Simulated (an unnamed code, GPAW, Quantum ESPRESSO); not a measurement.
# Bands by layer and vacuum level of bilayer T-SnO2, part 3 of 8

Wanted: the bands by layer, the work function or ionisation potential, and valence spectra of bilayer T-SnO2.

unnamed code, Quantum ESPRESSO 7.5 and GPAW 26.7.0; DFT, PBEsol, plane-wave PAW, default files, scalar-relativistic (the session's first sound run).

So far, gap on the k-mesh (eV): step 3 (relaxing the atoms) 2.24; step 4 (bands by layer) 2.22.

## Step 5: With spin–orbit coupling

This step: DFT, PBEsol, plane-wave PAW, default files, with spin-orbit coupling (unnamed code).

Spin–orbit coupling splits and shifts levels of heavy atoms, so the bands are solved again with spinors.

input.yaml reads:

```yaml
crystal:
  lattice:
    - [3.2305756169, -3.0e-10, 0.0]
    - [-1.6152878082, 2.7977605532, 0.0]
    - [0.0, 0.0, 22.4268848511]
  atoms:
    - { symbol: O, position: [0.6666666667, 0.3333333333, 0.6568982391] }
    - { symbol: Sn, position: [0.0, 0.0, 0.6129361839] }
    - { symbol: O, position: [0.3333333333, 0.6666666667, 0.569082962] }
    - { symbol: O, position: [0.3333333333, 0.6666666667, 0.430917038] }
    - { symbol: Sn, position: [0.0, 0.0, 0.3870638161] }
    - { symbol: O, position: [0.6666666667, 0.3333333333, 0.3431017609] }
kpoints:
  mp_grid: { grid: [12, 12, 1] }
  band_path:
    path:
      - [0.3333333333333, 0.3333333333333, 0.0]
      - [0.0, 0.0, 0.0]
      - [0.5, 0.0, 0.0]
      - [0.3333333333333, 0.3333333333333, 0.0]
    npoints: 20
scf:
  occupations: { method: fermi_dirac, width: 0.02 }
  n_extra_bands: 16
hamiltonian:
  xc: pbesol
  pseudopotentials: { kind: paw_fr }
output:
  forces: true
  write_potential: true
  volumetric_format: []
  fatbands: true
magnetization:
  noncollinear: true
  spin_orbit: true
```

Started as:

```
> dft run input.yaml --threads 8 --pin off --max-ram 14336MiB --backend cpu --events-out ev --progress --plain --runs-dir out
```

Numbers of over 12 decimals in the logs are rounded to 6 here.

The program printed:

```text
[...]
non-collinear run that drives no moment, with spin-orbit: no starting moment large enough to seed its density (crystal.atoms[].spin), no starting occupations that ask for one, no magnetisation constraint and no magnetic field, so the semilocal B_xc is pinned to zero
Crystal: 6 atoms, lattice volume = 202.703 Å³
Basis set: ecut = 420 eV, 4011 PW (Γ), exchange–correlation on 48×48×300 points (8 copies of the dense FFT grid, shifted against one another)
Bands: 68, of which v1, the nominal top of the filled ones, is band 52 counted from 1 (51 counted from 0)
Symmetry: 12 space group operations + 12 with time reversal
[...]
k-points: 19 of 144 (time reversal used)
Projection manifold: j_resolved (fully-relativistic pseudo-atomic orbitals)
[...]
SCF iter   1: F=—  HF=-14151.371679 eV  |F-HF|=—  |Δ(HF+E_count)|=         —  Δρ=9.19e-2  dr2=1.83e1  dr2_m=0.00e0 (ungated)  ethr=3.10e-3  |M|=0.00e0 ∫|m|=0.00e0 μB  |m|>n=0.0e0 m-floor=0.0e0 τ_xc=0.0e0  β_m=0.30  ⟨swp⟩=8.9  Hψ=7815  notcnv=0  defer=66
[...]
SCF iter   9: F=-14146.093393 eV  HF=-14146.093393 eV  |F-HF|=3.50e-9  |Δ(HF+E_count)|=   8.68e-8  Δρ=6.26e-6  dr2=5.30e-8  dr2_m=0.00e0 (ungated)  ethr=1.92e-10  |M|=0.00e0 ∫|m|=0.00e0 μB  |m|>n=0.0e0 m-floor=0.0e0 τ_xc=0.0e0  ⟨swp⟩=26.8  Hψ=14770  notcnv=0
SCF 1 converged in 9 iterations: F = -14146.093393 eV  dr2 = 5.30e-8
[...]
SCF converged after 9 iterations
Magnetization: |M| = 0.0000 μB,  M = (+0.0000, +0.0000, +0.0000) μB
Absolute magnetization: 0.0000 μB (∫|m|)
  site 0: m = (+0.0000, +0.0000, +0.0000) μB, |m| = 0.0000 μB  (R = 0.87 Å)
  site 1: m = (+0.0000, +0.0000, +0.0000) μB, |m| = 0.0000 μB  (R = 0.87 Å)
  site 2: m = (+0.0000, +0.0000, +0.0000) μB, |m| = 0.0000 μB  (R = 0.87 Å)
  site 3: m = (+0.0000, +0.0000, +0.0000) μB, |m| = 0.0000 μB  (R = 0.87 Å)
  site 4: m = (+0.0000, +0.0000, +0.0000) μB, |m| = 0.0000 μB  (R = 0.87 Å)
  site 5: m = (+0.0000, +0.0000, +0.0000) μB, |m| = 0.0000 μB  (R = 0.87 Å)
Free energy (F): -14146.093393 eV
[...]
Internal energy: -14146.093393 eV  (E = F + TS)
E sigma→0 (E₀):  -14146.093393 eV
Fermi energy:    -0.911568 eV
[...]
--- Forces (eV/Å), atoms counted from 1 ---
  atom   1  O      0.00000000    -0.00000000     0.02161162
  atom   2  Sn    -0.00000000     0.00000000     0.07220303
  atom   3  O     -0.00000000     0.00000000    -0.00068342
  atom   4  O     -0.00000000     0.00000000     0.00068342
  atom   5  Sn    -0.00000000     0.00000000    -0.07220303
  atom   6  O      0.00000000    -0.00000000    -0.02161162
  max |Σ_I F_I| component: 5.60e-17 eV/Å
--- Band table (eV; the first three rows and the last of 19) ---
  k-point 0: bands = [... 48 lower, -2.9859, -2.9859, -2.6021, -2.6021, 0.1716, 0.1716, 0.6470, 0.6470, ... 12 higher]
  k-point 1: bands = [... 48 lower, -2.7308, -2.7308, -2.4170, -2.4170, 0.5523, 0.5523, 0.9658, 0.9658, ... 12 higher]
  k-point 2: bands = [... 48 lower, -2.5842, -2.5842, -2.2612, -2.2612, 1.4013, 1.4013, 1.7017, 1.7017, ... 12 higher]
  k-point 18: bands = [... 48 lower, -2.3133, -2.3012, -2.1298, -2.1182, 4.0901, 4.0902, 4.1065, 4.1065, ... 12 higher]
```

The job ended after 44 s (8 threads of Arm Neoverse V2, shared host; peak memory 2.1 GiB; 5.8 min of CPU time).

This step gave:

- free energy: -14146.0934 eV
- Fermi energy: -0.9116 eV
- gap on the k-mesh: 2.220 eV
- gap on the path: 2.220 eV
- least direct gap on the path: 2.774 eV
- valence top on path: 0 eV
- ionisation potential, upper face: 8.127 eV
- upper vacuum level less the lowest empty level (Kohn–Sham affinity): 5.907 eV
- ionisation potential, lower face: 8.127 eV

Electronic bands along the path, in eV, zero at the valence-band maximum; v1 is the highest filled band, c1 the lowest empty one:

| point | v4 | v3 | v2 | v1 | c1 | c2 | c3 | c4 |
| --- | --- | --- | --- | --- | --- | --- | --- | --- |
| K | -0.27 | -0.25 | -0.08 | -0.07 | 6.14 | 6.14 | 6.16 | 6.16 |
| halfway | -0.38 | -0.37 | -0.08 | -0.07 | 4.78 | 4.78 | 4.92 | 4.92 |
| Γ | -0.94 | -0.94 | -0.55 | -0.55 | 2.22 | 2.22 | 2.69 | 2.69 |
| halfway | -0.46 | -0.46 | -0.14 | -0.14 | 4.34 | 4.34 | 4.53 | 4.53 |
| M | -0.43 | -0.43 | -0.13 | -0.13 | 5.22 | 5.22 | 5.32 | 5.32 |
| halfway | -0.31 | -0.30 | -0.05 | -0.04 | 5.70 | 5.70 | 5.76 | 5.76 |
| K | -0.27 | -0.25 | -0.08 | -0.07 | 6.14 | 6.14 | 6.16 | 6.16 |

Of the projections kept (layer 1, layer 2, layer 3, middle, remaining atoms, not projected), the largest for each band there; the rest of the weight can lie on other orbitals:

| point | v4 | v3 | v2 | v1 | c1 | c2 | c3 | c4 |
| --- | --- | --- | --- | --- | --- | --- | --- | --- |
| K | layer 1 0.35 | layer 1 0.35 | layer 3 0.36 | layer 3 0.36 | remaining atoms 0.38 | remaining atoms 0.38 | remaining atoms 0.38 | remaining atoms 0.38 |
| Γ | remaining atoms 0.25 | remaining atoms 0.25 | remaining atoms 0.27 | remaining atoms 0.27 | remaining atoms 0.39 | remaining atoms 0.39 | remaining atoms 0.35 | remaining atoms 0.35 |
| M | remaining atoms 0.29 | remaining atoms 0.29 | layer 3 0.28 | layer 3 0.28 | remaining atoms 0.35 | remaining atoms 0.35 | remaining atoms 0.35 | remaining atoms 0.35 |
| K | layer 1 0.35 | layer 1 0.35 | layer 3 0.36 | layer 3 0.36 | remaining atoms 0.38 | remaining atoms 0.38 | remaining atoms 0.38 | remaining atoms 0.38 |

Side by side:

| quantity | this run | base run | difference |
| --- | --- | --- | --- |
| ionisation potential, upper face (eV) | 8.1266 | 8.1294 | -0.00280 |
| upper vacuum level less the lowest empty level (Kohn–Sham affinity) (eV) | 5.9065 | 5.9107 | -0.00420 |
| gap on the k-mesh (eV) | 2.2201 | 2.2187 | 0.00137 |

The path shows an indirect gap of 2.22 eV (valence top between K and Γ, conduction bottom at Γ). The least direct gap is 2.77 eV.

[end of part 3 of 8]

[Logs are printed without paths, hosts, clocks, repeated set-up lines and the standing remarks that a program may print on its own settings, such as how far it seeks lower states.]

[Hosts, paths, dates, database ids (printed as entryN), source tags and the programs' standing remarks are cut or masked in the printed files.]

[Maps of the electrostatic potential energy from the unnamed code leave out the sawtooth potential of an applied field or a dipole correction, so their vacuum need not be flat; work functions include it.]
